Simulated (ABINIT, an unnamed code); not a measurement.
# Quasiparticle gap of BaO (Fm-3m) in ABINIT, part 3 of 3

Wanted: ground state, empty states, screening and self-energy for BaO (Fm-3m).

ABINIT 10.8.3.22 (patched build); LDA and many-body steps on it, plane waves. Known limits of the many-body steps: not at the basis limit; no spin-orbit coupling; coarse k mesh.

So far. Step 4 (Empty states on the mesh, 4×4×4 mesh, 112 bands): On this mesh the gap is 1.801 eV. Step 5 (Screening, 4×4×4 mesh, 102 bands, screening to 176.9 eV): Local fields lower ε∞ by 10 %. On a Γ-centred mesh this coarse the value itself is usually too large, while a short band sum pulls it down.

The database entry behind the starting cell differs from later determinations by our own check (about 0.7 % short), so it need not match the best structure at ambient conditions.

## 6. Self-energy, 4×4×4 mesh, 102 bands, screening to 176.9 eV

The self-energy is evaluated for the states that the input lists, and the levels follow from it, in one-shot runs by the linearised quasiparticle equation.

This step: G0W0 on LDA, plane waves, norm-conserving pseudopotentials.

File run.abi:

```
acell 3*1.0 Angstrom
rprim 
  -0.000000000000 2.750000000000 2.750000000000
  2.750000000000 -0.000000000000 2.750000000000
  2.750000000000 2.750000000000 -0.000000000000
ntypat 2
znucl 56 8
natom 2
typat 1 2
xred 
  0.000000000000 0.000000000000 0.000000000000
  0.500000000000 0.500000000000 0.500000000000
pp_dirpath "pseudos"
pseudos "Ba.upf, O.upf"
ecut 36
ngkpt 4 4 4
nshiftk 1
shiftk 0 0 0
kptopt 1
chksymbreak 0
istwfk *1
occopt 1
irdwfk 1
optdriver 4
nband 102
gwcalctyp 0
ecutsigx 36
symsigma 1
nkptgw 2
kptgw 
  0.5000000000 0.5000000000 0.0000000000
  0.0000000000 0.0000000000 0.0000000000
bdgw 
  6 10
  6 12
ecuteps 6.5
irdscr 1
ppmodel 1
indata_prefix "in"
outdata_prefix "out"
tmpdata_prefix "tmp"
```

Run with:

```console
abinit run.abi > log
```

Numbers of over 12 decimals in the logs are rounded to 6 here.

The log of the run:

```text
.Version 10.8.3.22 of ABINIT. v10.8.2 released Aug 2026.

 Symmetries : space group Fm -3 m (#225); Bravais cF (face-center cubic)
[... echo of the input left out ...]
== DATASET  1 ==================================================================
-   mpi_nproc: 1, omp_nthreads: -1 (-1 if OMP is not activated)

--- !DatasetInfo
iteration_state: {dtset: 1, }
dimensions: {natom: 2, nkpt: 8, mband: 102, nsppol: 1, nspinor: 1, nspden: 1, mpw: 2914, }
cutoff_energies: {ecut:  36.0, pawecutdg:  -1.0, }
electrons: {nelect:   1.60000000E+01, charge:   0.00000000E+00, occopt:   1.00000000E+00, tsmear:   1.00000000E-02, }

 SIGMA: Calculation of the GW corrections

 Based on a program developped by R.W. Godby, V. Olevano, G. Onida, and L. Reining.
 Incorporated in ABINIT by V. Olevano, G.-M. Rignanese, and M. Torrent.
.Using double precision arithmetic ; gwpc =  8

[... cell and pseudopotentials left out ...]
--------------------------------------------------------------------------------

 ==== K-mesh for the wavefunctions ====
 Number of points in the irreducible wedge :     8
[... list of points left out ...]
 Together with 48 symmetry operations and time-reversal symmetry
 yields    64 points in the full Brillouin Zone.

 ==== Q-mesh for screening function ====
 Number of points in the irreducible wedge :     8
[... list of points left out ...]
 Together with 48 symmetry operations and time-reversal symmetry
 yields    64 points in the full Brillouin Zone.

 vcoul_init : cutoff-mode = AUXILIARY_FUNCTION
 q-points for optical limit:   1
     1)      0.000010    0.000020    0.000030
 setmesh: FFT mesh size selected  =    40x   40x   40
          total number of points  =        64000

 Number of electrons calculated from density =   16.0000; Expected =   16.0000
 average of density, n =  0.057003
 r_s =    1.6119
 omega_plasma =   23.0305 [eV]

 === KS Band Gaps ===
  >>>> For spin  1
   Minimum direct gap =   1.8012 [eV], located at k-point      :   0.5000  0.5000  0.0000
   Fundamental gap    =   1.8012 [eV], Top of valence bands at :   0.5000  0.5000  0.0000
                                       Bottom of conduction at :   0.5000  0.5000  0.0000
 SIGMA fundamental parameters:
 PLASMON POLE MODEL  1
 number of plane-waves for SigmaX                 2891
 number of plane-waves for SigmaC and W            229
 number of plane-waves for wavefunctions          2891
 number of bands                                   102
 number of independent spin polarizations            1
 number of spinorial components                      1
 number of k-points in IBZ                           8
 number of q-points in IBZ                           8
 number of symmetry operations                      48
 number of k-points in BZ                           64
 number of q-points in BZ                           64
 number of frequencies for dSigma/dE                 9
 frequency step for dSigma/dE [eV]                0.25
 number of omega for Sigma on real axis              0
 max omega for Sigma on real axis  [eV]           0.00
 zcut for avoiding poles [eV]                     0.10

 EPSILON^-1 parameters (SCR file):
 dimension of the eps^-1 matrix on file            229
 dimension of the eps^-1 matrix used               229
 number of plane-waves for wavefunctions          2891
 number of bands                                   102
 number of q-points in IBZ                           8
 number of frequencies                               2
 number of real frequencies                          1
 number of imag frequencies                          1

 matrix elements of self-energy operator (all in [eV])

 Perturbative Calculation

--- !SelfEnergy_ee
iteration_state: {dtset: 1, }
kpoint     : [   0.500,    0.500,    0.000, ]
spin       : 1
KS_gap     :    1.801
QP_gap     :    3.174
Delta_QP_KS:    1.373
data: !SigmaeeData |
     Band     E0 <VxcDFT>   SigX SigC(E0)      Z dSigC/dE  Sig(E)    E-E0       E
        6   5.226 -18.429 -23.463   4.270   0.764  -0.308 -19.013  -0.584   4.643
        7   5.226 -18.429 -23.463   4.270   0.764  -0.308 -19.013  -0.584   4.643
        8   5.446 -18.417 -23.293   4.087   0.769  -0.300 -19.023  -0.606   4.840
        9   7.248  -9.085  -4.483  -3.694   0.845  -0.184  -8.318   0.767   8.014
       10  11.511 -11.877  -6.696  -3.966   0.832  -0.201 -10.866   1.012  12.523

--- !SelfEnergy_ee
iteration_state: {dtset: 1, }
kpoint     : [   0.000,    0.000,    0.000, ]
spin       : 1
KS_gap     :    3.878
QP_gap     :    5.264
Delta_QP_KS:    1.386
data: !SigmaeeData |
     Band     E0 <VxcDFT>   SigX SigC(E0)      Z dSigC/dE  Sig(E)    E-E0       E
        6   4.993 -18.277 -23.455   4.409   0.761  -0.314 -18.863  -0.586   4.407
        7   4.993 -18.277 -23.455   4.409   0.761  -0.314 -18.863  -0.586   4.407
        8   4.993 -18.277 -23.455   4.409   0.761  -0.314 -18.863  -0.586   4.407
        9   8.871  -9.772  -5.063  -3.755   0.840  -0.191  -8.972   0.800   9.671
       10  10.087 -10.115  -4.929  -4.039   0.839  -0.191  -9.152   0.963  11.050
       11  10.087 -10.115  -4.929  -4.039   0.839  -0.191  -9.152   0.963  11.050
       12  10.087 -10.115  -4.929  -4.039   0.839  -0.191  -9.152   0.963  11.050

== END DATASET(S) ==============================================================
================================================================================

 -outvars: echo values of variables after computation  --------
           etotal      0.0000000000E+00
            nband         102
             nkpt           8
          spgroup         225
 [... the other variables as echoed above ...]

 Calculation completed.
```

This step gave:

```
G0W0 gap on the points computed              : 3.174 eV
starting gap on the mesh                     : 1.801 eV
k of the valence top                         : 0.5, 0.5, 0
k of the conduction bottom                   : 0.5, 0.5, 0
Z at the valence top                         : 0.769
Z at the conduction bottom                   : 0.845
least direct G0W0 gap on the computed points : 3.174 eV
```

The gap on the mesh goes from 1.80 eV to 3.17 eV, a correction of +1.37 eV.

Limits: finite bands, cutoff and mesh; no spin-orbit coupling; coarse k mesh. v1 is the top filled band, c1 the lowest empty one. The levels before and after the correction (eV, zero at the valence-band top of each column):

|  | conduction bottom | valence top |
| --- | --- | --- |
| Kohn-Sham | 1.80 | 0.00 |
| G0W0 | 3.17 | 0.00 |

|  | level | energy (eV) |
| --- | --- | --- |
| Kohn-Sham | (0.5 0.5 0) v3-v2 | -0.220 |
| Kohn-Sham | (0.5 0.5 0) v1 | 0.000 |
| Kohn-Sham | (0.5 0.5 0) c1 | 1.801 |
| Kohn-Sham | (0.5 0.5 0) c2 | 6.065 |
| G0W0 | (0.5 0.5 0) v3-v2 | -0.197 |
| G0W0 | (0.5 0.5 0) v1 | 0.000 |
| G0W0 | (0.5 0.5 0) c1 | 3.174 |
| G0W0 | (0.5 0.5 0) c2 | 7.683 |

## 8. Results

| Quantity | Value |
| --- | --- |
| LDA gap | 1.80 eV, direct |
| G0W0 gap on the mesh | 3.17 eV |
| GW settings | 4×4×4 mesh, 102 bands, screening to 176.9 eV, Godby-Needs plasmon pole |
| known limits | not at the basis limit; no spin-orbit coupling; coarse k mesh |

In words: G0W0 moves the gap on the mesh from 1.80 eV to 3.17 eV (+1.37 eV), with Z of 0.77 and 0.84 at the edges. Local fields lower the RPA ε∞ on this mesh from 4.83 to 4.34; a Γ-centred mesh this coarse tends to raise both, most where the direct gap is narrow, while a short band sum lowers them. Only 2 of the mesh's irreducible points were corrected, so a valley elsewhere could overtake. Bands and cutoff are finite, so the gap is not at the basis limit. The miss can reach some tenths of an eV and take either sign; the mesh is an error of its own. In the G0W0 run levels were corrected at 2 k points alone, so a gap called «on the mesh» is the least over those, and an edge elsewhere would be missed. The 4×4×4 mesh is coarse for this cell, which bears on the long-range parts of exchange and screening. The many-body steps are scalar-relativistic: spin-orbit coupling is not in them.

[Paths, hosts, dates, memory and timing lines, banners, echoed tables and standing remarks are left out of the program output.]

[Logs are printed without paths, hosts, clocks, repeated set-up lines and the standing remarks that a program may print on its own settings, such as how far it seeks lower states.]

[Runs of the session that timed out or met a known fault of the program may be left out.]

[Hosts, paths, dates, database ids (printed as entryN), source tags and the programs' standing remarks are cut or masked in the printed files.]

[G0W0 gaps are taken among the corrected bands and points alone; a level outside them can change the order at an edge.]

[Where the unnamed code stands beside ABINIT at settings called matched, ABINIT's density can come from a denser mesh and the files from another edition; pairs whose starting gaps differed by over 0.03 eV were left out, so agreement reads better than it is.]
